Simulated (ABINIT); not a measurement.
# A GW chain in ABINIT: TiO2 (Anatase)

How does a plane-wave GW calculation on TiO2 (Anatase) run from the first input to the gap?

Calculated with ABINIT 10.8.3; PBE and many-body steps on it, plane waves.

**The experiments to reproduce.**

- Gap 3.14 eV: optical gap from absorption edge; single-beam photoacoustic spectroscopy; powder (commercial TIO-2 powder, 91% anatase, no rutile, 17 m2/g) (“Combined Spectroscopic Methods of Determination of Density of Electronic States: Comparative Analysis of Diffuse Reflectance Spectroelectrochemistry and Reversed Double-Beam Photoacoustic Spectroscopy”, 2021, pmc:8041308).

- Gap 3.4 ± 0.1 eV: optical gap from Tauc plot; same value reported for all heat treatments; UV-Vis transmittance and reflectance, Tauc plot; film (30 nm polycrystalline film on fused silica, ALD at 150 C, crystallised by air anneal at 300-500 C) (“Optimization of Photogenerated Charge Carrier Lifetimes in ALD Grown TiO2 for Photonic Applications”, 2020, pmc:7466613).

- Gap 3.17 eV: gap from valence band edge and flat band potential; valence-band XPS and Mott-Schottky plots; film (“Enhancement of Titania Photoanode Performance by Sandwiching Copper between Two Titania Layers”, 2020, pmc:7579609).

- Gap 3.98 eV: direct quasiparticle gap around Gamma; experiment quoted from earlier work; bulk crystal (anatase, value from earlier experiment) (quoted in “Giant exciton Mott density in anatase TiO2”, 2020, arxiv:2007.10051).

- Gap 3.18 ± 0.03 eV: direct optical gap from Kubelka-Munk plot; UV-Vis diffuse reflectance; 300 K; powder (“Effect of Ethylene Glycol: Citric Acid Molar Ratio and pH on the Morphology, Vibrational, Optical and Electronic Properties of TiO2 and CuO Powders Synthesized by Pechini Method”, 2022, pmc:9369947).

This is a selection; 13 further reports are not listed.

Most raw output is cut from this account.

### Step 1. The structure

It takes space group I4_1/amd (No. 141, tetragonal). The conventional cell has a = 3.784 Å, b = 3.784 Å, c = 9.515 Å, α = 90.00°, β = 90.00°, γ = 90.00°. Ti has 6 O at 1.93 to 1.98 Å nearest. O has 3 Ti at 1.93 to 1.98 Å nearest. Farther neighbours and most contacts between anions are not listed.

The cell and positions come from the Crystallography Open Database and are kept as given unless a step says otherwise.

### Step 2. Ground state

This step: ABINIT 10.8.3; DFT, PBE, plane waves, norm-conserving pseudopotentials.

The ground-state density comes first.

run.abi

```
acell 3*1.0 Angstrom
rprim 
  -1.892100000000 1.892100000000 4.757300000000
  1.892100000000 -1.892100000000 4.757300000000
  1.892100000000 1.892100000000 -4.757300000000
ntypat 2
znucl 22 8
natom 6
typat 1 1 2 2 2 2
xred 
  0.000000000000 0.000000000000 0.000000000000
  0.750000000000 0.250000000000 0.500000000000
  0.208100000000 0.208100000000 0.000000000000
  0.958100000000 0.458100000000 0.500000000000
  0.541900000000 0.041900000000 0.500000000000
  0.791900000000 0.791900000000 0.000000000000
pp_dirpath "pseudos"
pseudos "Ti.upf, O.upf"
ecut 38
ngkpt 8 8 8
nshiftk 1
shiftk 0 0 0
kptopt 1
chksymbreak 0
nband 31
occopt 1
tolvrs 1e-10
nstep 60
prtwf 0
indata_prefix "in"
outdata_prefix "out"
tmpdata_prefix "tmp"
```

Run with:

```sh
$ OMP_NUM_THREADS=1 mpirun -n 8 abinit run.abi > log
```

The job ended after 1.9 min (8 MPI ranks of Arm Neoverse V2, shared host; peak memory 1 GiB; 15 min of CPU time).

This step gave:

```
total energy               : -5040.0099 eV
gap                        : 2.186 eV
k of the valence top       : -0.375, 0.375, 0
k of the conduction bottom : 0, 0, 0
least direct gap           : 2.492 eV
pressure                   : 4.169 GPa
```

The gap is indirect, with the least direct gap 0.31 eV higher.

The cutoff was set for levels, not for stress, so the pressure can be off by some GPa.

### Step 3. Bands along the symmetry lines

The cheap functional maps the bands first; the places of the edges decide which points the dearer methods must see.

run.abi

```
acell 3*1.0 Angstrom
rprim 
  -1.892100000000 1.892100000000 4.757300000000
  1.892100000000 -1.892100000000 4.757300000000
  1.892100000000 1.892100000000 -4.757300000000
ntypat 2
znucl 22 8
natom 6
typat 1 1 2 2 2 2
xred 
  0.000000000000 0.000000000000 0.000000000000
  0.750000000000 0.250000000000 0.500000000000
  0.208100000000 0.208100000000 0.000000000000
  0.958100000000 0.458100000000 0.500000000000
  0.541900000000 0.041900000000 0.500000000000
  0.791900000000 0.791900000000 0.000000000000
pp_dirpath "pseudos"
pseudos "Ti.upf, O.upf"
ecut 38
iscf -2
irdden 1
kptopt 0
nkpt 76
kpt 
  0.00000000 0.00000000 0.00000000
  0.00000000 0.00000000 0.06250000
  0.00000000 0.00000000 0.12500000
  0.00000000 0.00000000 0.18750000
  0.00000000 0.00000000 0.25000000
  0.00000000 0.00000000 0.31250000
  0.00000000 0.00000000 0.37500000
  0.00000000 0.00000000 0.43750000
  0.00000000 0.00000000 0.50000000
  0.03125000 0.03125000 0.46875000
  0.06250000 0.06250000 0.43750000
  0.09375000 0.09375000 0.40625000
  0.12500000 0.12500000 0.37500000
  0.15625000 0.15625000 0.34375000
  0.18750000 0.18750000 0.31250000
  0.21875000 0.21875000 0.28125000
  0.25000000 0.25000000 0.25000000
  0.21875000 0.28125000 0.21875000
  0.18750000 0.31250000 0.18750000
  0.15625000 0.34375000 0.15625000
  0.12500000 0.37500000 0.12500000
  0.09375000 0.40625000 0.09375000
  0.06250000 0.43750000 0.06250000
  0.03125000 0.46875000 0.03125000
  0.00000000 0.50000000 0.00000000
  0.00000000 0.43750000 0.00000000
  0.00000000 0.37500000 0.00000000
  0.00000000 0.31250000 0.00000000
  0.00000000 0.25000000 0.00000000
  0.00000000 0.18750000 0.00000000
  0.00000000 0.12500000 0.00000000
  0.00000000 0.06250000 0.00000000
  0.00000000 0.00000000 0.00000000
  0.06250000 0.06250000 -0.06250000
  0.12500000 0.12500000 -0.12500000
  0.18750000 0.18750000 -0.18750000
  0.25000000 0.25000000 -0.25000000
  0.31250000 0.31250000 -0.31250000
  0.37500000 0.37500000 -0.37500000
  0.43750000 0.43750000 -0.43750000
  0.50000000 0.50000000 -0.50000000
  0.47369330 0.52630670 -0.47369330
  0.44738660 0.55261340 -0.44738660
  0.42107990 0.57892010 -0.42107990
  0.39477321 0.60522679 -0.39477321
  0.36846651 0.63153349 -0.36846651
  0.34215981 0.65784019 -0.34215981
  0.31585311 0.68414689 -0.31585311
  0.28954641 0.71045359 -0.28954641
  -0.28954641 0.28954641 0.28954641
  -0.25335311 0.25335311 0.25335311
  -0.21715981 0.21715981 0.21715981
  -0.18096651 0.18096651 0.18096651
  -0.14477320 0.14477320 0.14477320
  -0.10857990 0.10857990 0.10857990
  -0.07238660 0.07238660 0.07238660
  -0.03619330 0.03619330 0.03619330
  0.00000000 0.00000000 0.00000000
  0.00000000 0.00000000 0.50000000
  -0.00988660 0.00988660 0.50000000
  -0.01977321 0.01977321 0.50000000
  -0.02965981 0.02965981 0.50000000
  -0.03954642 0.03954642 0.50000000
  -0.04943302 0.04943302 0.50000000
  -0.05931962 0.05931962 0.50000000
  -0.06920623 0.06920623 0.50000000
  -0.07909283 0.07909283 0.50000000
  0.50000000 0.50000000 -0.07909283
  0.50000000 0.50000000 -0.13170623
  0.50000000 0.50000000 -0.18431962
  0.50000000 0.50000000 -0.23693302
  0.50000000 0.50000000 -0.28954642
  0.50000000 0.50000000 -0.34215981
  0.50000000 0.50000000 -0.39477321
  0.50000000 0.50000000 -0.44738660
  0.50000000 0.50000000 -0.50000000
istwfk *1
nband 31
nbdbuf 2
tolwfr 1e-08
nstep 40
prtwf 0
prtvol 0
indata_prefix "in"
outdata_prefix "out"
tmpdata_prefix "tmp"
```

Elapsed: 90 s, on 8 MPI ranks; peak memory 0.8 GiB; 12 min of CPU time.

This step gave:

* gap: 2.141 eV
* k of the valence top: 0, 0, 0.4375
* k of the conduction bottom: 0, 0, 0
* least direct gap: 2.492 eV

The gap is 2.141 eV, −0.045 eV from the run before at this level.

The electronic bands at the labelled points (eV, zero at the top of the highest filled band):

```
     point  band 21  band 22  band 23  band 24  band 25  band 26  band 27  band 28
         Γ    -0.78    -0.78    -0.48    -0.48     2.14     2.89     4.02     4.02
   halfway    -1.84    -0.96    -0.61    -0.25     3.01     3.16     3.54     3.77
         X    -2.07    -2.07    -0.05    -0.05     3.38     3.38     3.85     3.85
   halfway    -1.81    -1.81    -0.14    -0.14     3.45     3.45     3.78     3.78
         P    -1.60    -1.60    -0.24    -0.24     3.61     3.61     3.64     3.64
   halfway    -1.90    -0.97    -0.60    -0.35     3.18     3.32     3.71     3.73
         N    -1.96    -0.95    -0.86    -0.65     3.27     3.58     3.60     3.70
   halfway    -1.35    -0.80    -0.80    -0.53     3.00     3.26     3.36     3.64
         Γ    -0.78    -0.78    -0.48    -0.48     2.14     2.89     4.02     4.02
   halfway    -1.08    -1.08    -0.25    -0.25     2.24     2.77     3.86     3.86
         M    -1.27    -1.27    -0.14    -0.14     2.50     2.50     3.81     3.81
   halfway    -1.32    -0.72    -0.61    -0.57     2.76     3.23     3.44     3.58
         S    -1.20    -0.94    -0.91    -0.84     3.24     3.52     3.60     3.66
jump to S0    -1.20    -0.94    -0.91    -0.84     3.24     3.52     3.60     3.66
   halfway    -1.49    -0.92    -0.84    -0.58     3.15     3.34     3.37     3.66
         Γ    -0.78    -0.78    -0.48    -0.48     2.14     2.89     4.02     4.02
 jump to X    -2.07    -2.07    -0.05    -0.05     3.38     3.38     3.85     3.85
   halfway    -2.02    -2.02    -0.06    -0.06     3.37     3.37     3.83     3.83
         R    -1.91    -1.91    -0.09    -0.09     3.35     3.35     3.79     3.79
 jump to G    -1.91    -1.91    -0.09    -0.09     3.35     3.35     3.79     3.79
   halfway    -1.09    -1.09    -0.53    -0.53     3.08     3.08     3.58     3.58
         M    -1.27    -1.27    -0.14    -0.14     2.50     2.50     3.81     3.81
```

### Step 4. Empty states on the mesh, 4×4×4 mesh, 116 bands

The sums over transitions need many empty states on a uniform mesh; this step solves for them.

run.abi

```
acell 3*1.0 Angstrom
rprim 
  -1.892100000000 1.892100000000 4.757300000000
  1.892100000000 -1.892100000000 4.757300000000
  1.892100000000 1.892100000000 -4.757300000000
ntypat 2
znucl 22 8
natom 6
typat 1 1 2 2 2 2
xred 
  0.000000000000 0.000000000000 0.000000000000
  0.750000000000 0.250000000000 0.500000000000
  0.208100000000 0.208100000000 0.000000000000
  0.958100000000 0.458100000000 0.500000000000
  0.541900000000 0.041900000000 0.500000000000
  0.791900000000 0.791900000000 0.000000000000
pp_dirpath "pseudos"
pseudos "Ti.upf, O.upf"
ecut 38
ngkpt 4 4 4
nshiftk 1
shiftk 0 0 0
kptopt 1
chksymbreak 0
iscf -2
irdden 1
istwfk *1
nband 116
nbdbuf 10
tolwfr 1e-09
nstep 60
prtvol 0
indata_prefix "in"
outdata_prefix "out"
tmpdata_prefix "tmp"
```

It took 43 s on 8 MPI ranks; peak memory 0.77 GiB; 5.7 min of CPU time.

Numbers from this step:

```yaml
gap: 2.189 eV
k_of_the_valence_top: 0.5, 0.5, 0
k_of_the_conduction_bottom: 0, 0, 0
least_direct_gap: 2.492 eV
k_points_computed: 13
lowest_point_of_the_top_converged_band_above_the_valence_top: 56.3774 eV
```

On this mesh the gap is 2.189 eV.

### Step 5. Screening, 4×4×4 mesh, 106 bands, screening to 130.6 eV

The RPA dielectric matrix is built and inverted for each q.

This step: RPA screening on PBE, plane waves, norm-conserving pseudopotentials.

run.abi, as its differences from that of step 4:

```diff
@@ -24,10 +24,11 @@
 chksymbreak 0
-iscf -2
-irdden 1
 istwfk *1
-nband 116
-nbdbuf 10
-tolwfr 1e-09
-nstep 60
-prtvol 0
+occopt 1
+irdwfk 1
+optdriver 3
+nband 106
+ecuteps 4.8
+inclvkb 2
+awtr 1
+symchi 1
 indata_prefix "in"
@@ -35 +36,2 @@
 tmpdata_prefix "tmp"
+gwmem 10
```

Run with:

```sh
$ OMP_NUM_THREADS=2 mpirun -n 4 abinit run.abi > log
```

The job ended after 24 min (4 MPI ranks; peak memory 1.2 GiB; 2 h of CPU time).

Numbers from this step:

```yaml
eps_infinity_with_local_fields_on_this_mesh_along_the_program_s_q_direction: 6.684
the_same_without_local_fields: 7.037
plasma_frequency: 31.17 eV
plane_waves_in_the_screening_matrix: 213
```

Local fields lower ε∞ by 5 %.

### Step 6. Self-energy, 4×4×4 mesh, 106 bands, screening to 130.6 eV

The self-energy is evaluated for the states that the input lists, and the levels follow from it, in one-shot runs by the linearised quasiparticle equation.

This step: G0W0 on PBE, plane waves, norm-conserving pseudopotentials.

run.abi, as its differences from that of step 5:

```diff
@@ -27,8 +27,19 @@
 irdwfk 1
-optdriver 3
+optdriver 4
 nband 106
+gwcalctyp 0
+ecutsigx 38
+symsigma 1
+nkptgw 3
+kptgw 
+  0.5000000000 0.5000000000 0.0000000000
+  0.0000000000 0.0000000000 0.0000000000
+  -0.2500000000 -0.2500000000 0.2500000000
+bdgw 
+  23 26
+  23 26
+  23 26
 ecuteps 4.8
-inclvkb 2
-awtr 1
-symchi 1
+irdscr 1
+ppmodel 1
 indata_prefix "in"
@@ -36,2 +47,2 @@
 tmpdata_prefix "tmp"
-gwmem 10
+gwmem 00
```

Run with:

```sh
$ OMP_NUM_THREADS=1 mpirun -n 8 abinit run.abi > log
```

Wall time 24 s (8 MPI ranks); peak memory 2.1 GiB.

This step gave:

```yaml
g0w0_gap_on_the_points_computed: 3.711 eV
starting_gap_on_the_mesh: 2.189 eV
k_of_the_valence_top: 0.5, 0.5, 0
k_of_the_conduction_bottom: 0, 0, 0
z_at_the_valence_top: 0.764
z_at_the_conduction_bottom: 0.786
least_direct_g0w0_gap_on_the_computed_points: 4.05 eV
```

The gap on the mesh goes from 2.19 eV to 3.71 eV, a correction of +1.52 eV.

Limits: finite bands, cutoff and mesh. v1 is the top filled band, c1 the lowest empty one. Levels before and after the correction, in eV, zero at the valence-band top of each column:

```
           conduction bottom  valence top
Kohn-Sham               2.19         0.00
     G0W0               3.71         0.00
```

```
                       level  energy (eV)
Kohn-Sham  (0.5 0.5 0) v2-v1        0.000
Kohn-Sham  (0.5 0.5 0) c1-c2        3.429
Kohn-Sham            Γ v2-v1       -0.429
Kohn-Sham               Γ c1        2.189
Kohn-Sham               Γ c2        2.935
     G0W0  (0.5 0.5 0) v2-v1        0.000
     G0W0  (0.5 0.5 0) c1-c2        5.201
     G0W0            Γ v2-v1       -0.507
     G0W0               Γ c1        3.711
     G0W0               Γ c2        4.652
```

### Step 7. Where the time went

Times are wall times on the hardware named with each run, good to a factor of about two.

```
                          step     time  share  memory (GiB)
                  ground state  1.9 min    7 %             1
bands along the symmetry lines     90 s    5 %           0.8
      empty states on the mesh     43 s    2 %          0.77
                     screening   24 min   84 %           1.2
                   self-energy     24 s    1 %           2.1
```

### Step 8. Outcome

```json
{"PBE gap": "2.14 eV, indirect", "G0W0 gap on the mesh": "3.71 eV", "G0W0 gap over the zone (rigid shift)": "3.66 eV", "GW settings": "4×4×4 mesh, 106 bands, screening to 130.6 eV, Godby-Needs plasmon pole", "known limits": "not at the basis limit"}
```

**Reading.** G0W0 moves the gap on the mesh from 2.19 eV to 3.71 eV (+1.52 eV), with Z of 0.76 and 0.79 at the edges. The mesh misses the band edges by 0.05 eV in all; a rigid shift gives 3.66 eV for the zone. Local fields lower the RPA ε∞ on this mesh from 7.04 to 6.68. Only 3 of the mesh's irreducible points were corrected, so a valley elsewhere could overtake. The dearest step here is «screening». Against experiment, by G0W0@PBE: the gap of 3.66 eV lies +0.52 eV from the measured 3.14 eV (optical, 2021); the gap of 3.66 eV lies +0.26 eV from the measured 3.4 ± 0.1 eV (optical, 2020); the gap of 3.66 eV lies +0.49 eV from the measured 3.17 eV (kind not stated, 2020); the direct gap of 4.05 eV lies +0.07 eV from the measured 3.98 eV (electronic, quoted 2020); the direct gap of 4.05 eV lies +0.87 eV from the measured 3.18 ± 0.03 eV (direct, 300 K, 2022). An exciton line or allowed optical edge lies below the quasiparticle gap by the binding energy; a forbidden edge can push the onset above it. The calculation has static nuclei and no excitons; a measured gap holds zero-point and thermal motion, which mostly lowers it. Bands and cutoff are finite, so the gap is not at the basis limit. The miss can reach some tenths of an eV and take either sign; the mesh is an error of its own. In the G0W0 run levels were corrected at 3 k points alone, so a gap called «on the mesh» is the least over those, and an edge elsewhere would be missed.

[Paths, hosts, dates, memory and timing lines, banners, echoed tables and standing remarks are left out of the program output.]

[Logs are printed without paths, hosts, clocks, repeated set-up lines and the standing remarks that a program may print on its own settings, such as how far it seeks lower states.]

[Runs of the session that timed out or met a known fault of the program may be left out.]

[Hosts, paths, dates, database ids (printed as entryN), source tags and the programs' standing remarks are cut or masked in the printed files.]

[G0W0 gaps are taken among the corrected bands and points alone; a level outside them can change the order at an edge.]

[Where the unnamed code stands beside ABINIT at settings called matched, ABINIT's density can come from a denser mesh and the files from another edition; pairs whose starting gaps differed by over 0.03 eV were left out, so agreement reads better than it is.]
